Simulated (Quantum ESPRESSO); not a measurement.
## The states of the two spins in CuH2O2 (Spertiniite)

Where do the states of the two spins of CuH2O2 (Spertiniite) lie?

Method: PBEsol with U = 6 eV on Cu d (ortho-atomic projectors); plane waves with GBRV 1.5 PBEsol potentials, no spin-orbit coupling, in Quantum ESPRESSO 7.5.

## (1) Set-up

It takes space group Cmc2_1 (No. 36, orthorhombic). Conventional cell: a = 2.947 Å, b = 10.593 Å, c = 5.256 Å, α = 90.00°, β = 90.00°, γ = 90.00°. Nearest to Cu lie 5 O at 1.95 to 2.36 Å. H has 1 O at 1.00 Å nearest. Nearest to H lie 1 O at 1.07 Å. Nearest to O lie 2 H at 1.00 to 1.92 Å and 2 Cu at 1.97 Å. O has 1 H at 1.07 Å and 3 Cu at 1.95 to 2.36 Å nearest. Farther neighbours and most contacts between anions are not listed.

The cell comes from the Crystallography Open Database.

## (2) The magnetic state

This state came out lowest in a comparison of starts that is told elsewhere.

File pw.in:

```
&CONTROL
  calculation = 'scf'
  prefix = 'pwscf'
  outdir = './tmp'
  pseudo_dir = './pseudo'
  disk_io = 'low'
/
&SYSTEM
  ibrav = 0
  celldm(1) = 8
  nat = 10
  ntyp = 3
  ecutwfc = 40
  ecutrho = 280
  nbnd = 51
  occupations = 'smearing'
  smearing = 'fd'
  degauss = 0.00367493
  nspin = 2
  starting_magnetization(1) = 0.0526
  starting_magnetization(2) = 0
  starting_magnetization(3) = 0
/
&ELECTRONS
  conv_thr = 2d-08
  electron_maxstep = 150
  mixing_beta = 0.3
/
ATOMIC_SPECIES
Cu     63.5460 cu_pbesol_v1.2.uspp.F.UPF
H       1.0080 h_pbesol_v1.4.uspp.F.UPF
O      15.9990 o_pbesol_v1.2.uspp.F.UPF
CELL_PARAMETERS alat
   0.3480757413678   -1.2511168023850    0.0000000000000
   0.3480757413678    1.2511168023850    0.0000000000000
   0.0000000000000    0.0000000000000    1.2416445501854
ATOMIC_POSITIONS crystal
Cu      0.8180000000    0.1820000000    0.2500000000
Cu      0.1820000000    0.8180000000    0.7500000000
H       0.4942000000    0.5058000000    0.4118000000
H       0.5058000000    0.4942000000    0.9118000000
H       0.0999000000    0.9001000000    0.1914000000
H       0.9001000000    0.0999000000    0.6914000000
O       0.4417000000    0.5583000000    0.2534000000
O       0.5583000000    0.4417000000    0.7534000000
O       0.2006000000    0.7994000000    0.1967000000
O       0.7994000000    0.2006000000    0.6967000000
K_POINTS automatic
8 8 4 0 0 0
HUBBARD {ortho-atomic}
U Cu-3d 6.0000
```

The run is started by

```bash
$ OMP_NUM_THREADS=1 mpirun -n 4 pw.x -nk 4 -in pw.in > pw.out
```

What it wrote:

```text
Program PWSCF v.7.5 starts

     Message from routine setup:
     using ibrav=0 with symmetry is DISCOURAGED, use correct ibrav instead

     K-points division:     npool     =       4
     Subspace diagonalization in iterative solution of the eigenvalue problem:

     bravais-lattice index     =            0
     lattice parameter (alat)  =       8.0000  a.u.
     unit-cell volume          =     553.6928 (a.u.)^3
     number of atoms/cell      =           10
     number of atomic types    =            3
     number of electrons       =        66.00
     number of Kohn-Sham states=           51
     kinetic-energy cutoff     =      40.0000  Ry
     charge density cutoff     =     280.0000  Ry
     scf convergence threshold =      2.0E-08
     mixing beta               =       0.3000
     number of iterations used =            8  plain     mixing
     Exchange-correlation= SLA  PW   PSX  PSC
                           (   1   4  10   8   0   0   0)
     Hubbard projectors: ortho-atomic
     Hubbard parameters of DFT+U (Dudarev formulation) in eV:
     U(Cu-3d) =  6.0000

     Internal variables: lda_plus_u =T, lda_plus_u_kind = 0

     Internal variables: orbital_resolved =F, hub_pot_fix =F, apply_U = F

     celldm(1)=   8.000000  celldm(2)=   0.000000  celldm(3)=   0.000000
     celldm(4)=   0.000000  celldm(5)=   0.000000  celldm(6)=   0.000000

     crystal axes: (cart. coord. in units of alat)
               a(1) = (   0.348076  -1.251117   0.000000 )
               a(2) = (   0.348076   1.251117   0.000000 )
               a(3) = (   0.000000   0.000000   1.241645 )

     reciprocal axes: (cart. coord. in units 2 pi/alat)
               b(1) = (  1.436469 -0.399643  0.000000 )
               b(2) = (  1.436469  0.399643 -0.000000 )
               b(3) = ( -0.000000  0.000000  0.805383 )

     PseudoPot. # 1 for Cu read from file:
     cu_pbesol_v1.2.uspp.F.UPF
     Pseudo is Ultrasoft + core correction, Zval = 19.0

     PseudoPot. # 2 for H  read from file:
     h_pbesol_v1.4.uspp.F.UPF
     Pseudo is Ultrasoft, Zval =  1.0

     PseudoPot. # 3 for O  read from file:
     o_pbesol_v1.2.uspp.F.UPF
     Pseudo is Ultrasoft + core correction, Zval =  6.0

     atomic species   valence    mass     pseudopotential
     Cu               19.00    63.54600     Cu( 1.00)
     H                 1.00     1.00800     H ( 1.00)
     O                 6.00    15.99900     O ( 1.00)

     Starting magnetic structure
     atomic species   magnetization
     Cu              0.053
     H               0.000
     O               0.000

      4 Sym. Ops. (no inversion) found ( 2 have fractional translation)

   Cartesian axes

     site n.     atom                  positions (alat units)
         1        Cu     tau(   1) = (   0.3480757  -0.7957103   0.3104111  )
         2        Cu     tau(   2) = (   0.3480757   0.7957103   0.9312334  )
         3        H      tau(   3) = (   0.3480757   0.0145130   0.5113092  )
         4        H      tau(   4) = (   0.3480757  -0.0145130   1.1321315  )
         5        H      tau(   5) = (   0.3480757   1.0011437   0.2376508  )
         6        H      tau(   6) = (   0.3480757  -1.0011437   0.8584730  )
         7        O      tau(   7) = (   0.3480757   0.1458802   0.3146327  )
         8        O      tau(   8) = (   0.3480757  -0.1458802   0.9354550  )
         9        O      tau(   9) = (   0.3480757   0.7491687   0.2442315  )
        10        O      tau(  10) = (   0.3480757  -0.7491687   0.8650538  )

     number of k points=    63  Fermi-Dirac smearing, width (Ry)=  0.0037
                       cart. coord. in units 2pi/alat
        k(    1) = (   0.0000000   0.0000000   0.0000000), wk =   0.0039062
        k(    2) = (   0.0000000   0.0000000   0.2013459), wk =   0.0078125
        k(    3) = (   0.0000000   0.0000000  -0.4026917), wk =   0.0039062
        k(    4) = (   0.1795586   0.0499554   0.0000000), wk =   0.0156250
        k(    5) = (   0.1795586   0.0499554   0.2013459), wk =   0.0312500
        [... 58 further k-points ...]

     Dense  grid:    43839 G-vectors     FFT dimensions: (  60,  60,  54)

     Smooth grid:    18841 G-vectors     FFT dimensions: (  45,  45,  40)

     Check: negative core charge=   -0.000003
     Generating pointlists ...
     new r_m :   0.1899 (alat units)  1.5188 (a.u.) for type    1
     new r_m :   0.0976 (alat units)  0.7805 (a.u.) for type    2
     new r_m :   0.0976 (alat units)  0.7805 (a.u.) for type    3

     Initial potential from superposition of free atoms

     starting charge      63.9999, renormalised to      66.0000

     STARTING HUBBARD OCCUPATIONS:

     =================== HUBBARD OCCUPATIONS ===================
     ------------------------ ATOM    1 ------------------------
     Tr[ns(  1)] (up, down, total) =   5.00000  3.00000  8.00000
     Atomic magnetic moment for atom   1 =   2.00000
     [... lines left out ...]
     ------------------------ ATOM    2 ------------------------
     Tr[ns(  2)] (up, down, total) =   5.00000  3.00000  8.00000
     Atomic magnetic moment for atom   2 =   2.00000
     [... lines left out ...]
     Number of occupied Hubbard levels =   16.0000

     Atomic wfc used for Hubbard projectors are orthogonalized

     Starting wfcs are   46 randomized atomic wfcs +    5 random wfcs

     Self-consistent Calculation

     iteration #  1     ecut=    40.00 Ry     beta= 0.30
     Davidson diagonalization with overlap
     ethr =  1.00E-02,  avg # of iterations =  6.7

     =================== HUBBARD OCCUPATIONS ===================
     ------------------------ ATOM    1 ------------------------
     Tr[ns(  1)] (up, down, total) =   4.90406  4.07153  8.97558
     Atomic magnetic moment for atom   1 =   0.83253
     [... lines left out ...]
     ------------------------ ATOM    2 ------------------------
     Tr[ns(  2)] (up, down, total) =   4.90406  4.07153  8.97558
     Atomic magnetic moment for atom   2 =   0.83253
     [... lines left out ...]
     Number of occupied Hubbard levels =   17.9512

     total energy              =    -940.08028397 Ry
     estimated scf accuracy    <       1.19003620 Ry

     total magnetization       =     2.00 Bohr mag/cell
     absolute magnetization    =     2.25 Bohr mag/cell

     iteration #  2     ecut=    40.00 Ry     beta= 0.30
     Davidson diagonalization with overlap
     ethr =  1.80E-03,  avg # of iterations =  2.0

     total energy              =    -940.31441093 Ry
     estimated scf accuracy    <       0.14120163 Ry

     total magnetization       =     2.00 Bohr mag/cell
     absolute magnetization    =     2.09 Bohr mag/cell

     [... further iterations left out ...]

     iteration # 12     ecut=    40.00 Ry     beta= 0.30
     Davidson diagonalization with overlap
     ethr =  1.82E-10,  avg # of iterations =  1.0

     total energy              =    -940.32330560 Ry
     estimated scf accuracy    <       0.00000007 Ry

     total magnetization       =     2.00 Bohr mag/cell
     absolute magnetization    =     2.15 Bohr mag/cell

     iteration # 13     ecut=    40.00 Ry     beta= 0.30
     Davidson diagonalization with overlap
     ethr =  1.05E-10,  avg # of iterations =  2.0

     Magnetic moment per site  (integrated on atomic sphere of radius R)
     atom   1 (R=0.190)  charge= 16.3901  magn=  0.7439
     atom   2 (R=0.190)  charge= 16.3901  magn=  0.7439
     atom   3 (R=0.098)  charge=  0.3914  magn= -0.0003
     atom   4 (R=0.098)  charge=  0.3914  magn= -0.0003
     atom   5 (R=0.098)  charge=  0.3390  magn=  0.0036
     atom   6 (R=0.098)  charge=  0.3390  magn=  0.0036
     atom   7 (R=0.098)  charge=  2.0644  magn=  0.0583
     atom   8 (R=0.098)  charge=  2.0644  magn=  0.0583
     atom   9 (R=0.098)  charge=  2.0531  magn=  0.0554
     atom  10 (R=0.098)  charge=  2.0531  magn=  0.0554

     End of self-consistent calculation

     =================== HUBBARD OCCUPATIONS ===================
     ------------------------ ATOM    1 ------------------------
     Tr[ns(  1)] (up, down, total) =   4.95098  4.21899  9.16997
     Atomic magnetic moment for atom   1 =   0.73199
     [... lines left out ...]
     ------------------------ ATOM    2 ------------------------
     Tr[ns(  2)] (up, down, total) =   4.95098  4.21899  9.16997
     Atomic magnetic moment for atom   2 =   0.73199
     [... lines left out ...]
     Number of occupied Hubbard levels =   18.3399

     Number of k-points >= 100: set verbosity='high' to print the bands.

     the Fermi energy is     6.5343 ev

!    total energy              =    -940.32330576 Ry
     estimated scf accuracy    <       0.00000002 Ry
     smearing contrib. (-TS)   =      -0.00000000 Ry
     internal energy E=F+TS    =    -940.32330576 Ry

     The total energy is F=E-TS. E is the sum of the following terms:
     one-electron contribution =    -837.86592227 Ry
     hartree contribution      =     446.00036134 Ry
     xc contribution           =    -108.22041712 Ry
     ewald contribution        =    -440.37103455 Ry
     Hubbard energy            =       0.13370683 Ry

     total magnetization       =     2.00 Bohr mag/cell
     absolute magnetization    =     2.15 Bohr mag/cell

     convergence has been achieved in  13 iterations

=------------------------------------------------------------------------------=
   JOB DONE.
=------------------------------------------------------------------------------=
```

The job ended after 1.8 min (4 MPI ranks of Arm Neoverse V2, shared host; peak memory 0.78 GiB; 7.2 min of CPU time).

Spin moment in the atom's sphere by atom:

| atom | spin moment in the atom's sphere (μB) |
| --- | --- |
| Cu1 | 0.744 |
| Cu2 | 0.744 |
| H3 | 0.000 |
| H4 | 0.000 |
| H5 | 0.004 |
| H6 | 0.004 |
| O7 | 0.058 |
| O8 | 0.058 |
| O9 | 0.055 |
| O10 | 0.055 |

Read from the output:

| Item | Value |
| --- | --- |
| smearing term TS | 1.68e-8 eV |
| magnetization | 2 μB |
| absolute magnetization | 2.148 μB |
| final state | ferromagnetic |

(Continued in part 2 of 2.)

[Logs and program files are shortened in this print: banners, set-up blocks, solver, clock and traceback lines can be left out without a mark of their own.]

[Logs are printed without paths, hosts, clocks, repeated set-up lines and the standing remarks that a program may print on its own settings, such as how far it seeks lower states.]

[Hosts, paths, dates, database ids (printed as entryN), source tags and the programs' standing remarks are cut or masked in the printed files.]

[Where a cell is said to come from a database of computed structures, the database is the Materials Project.]
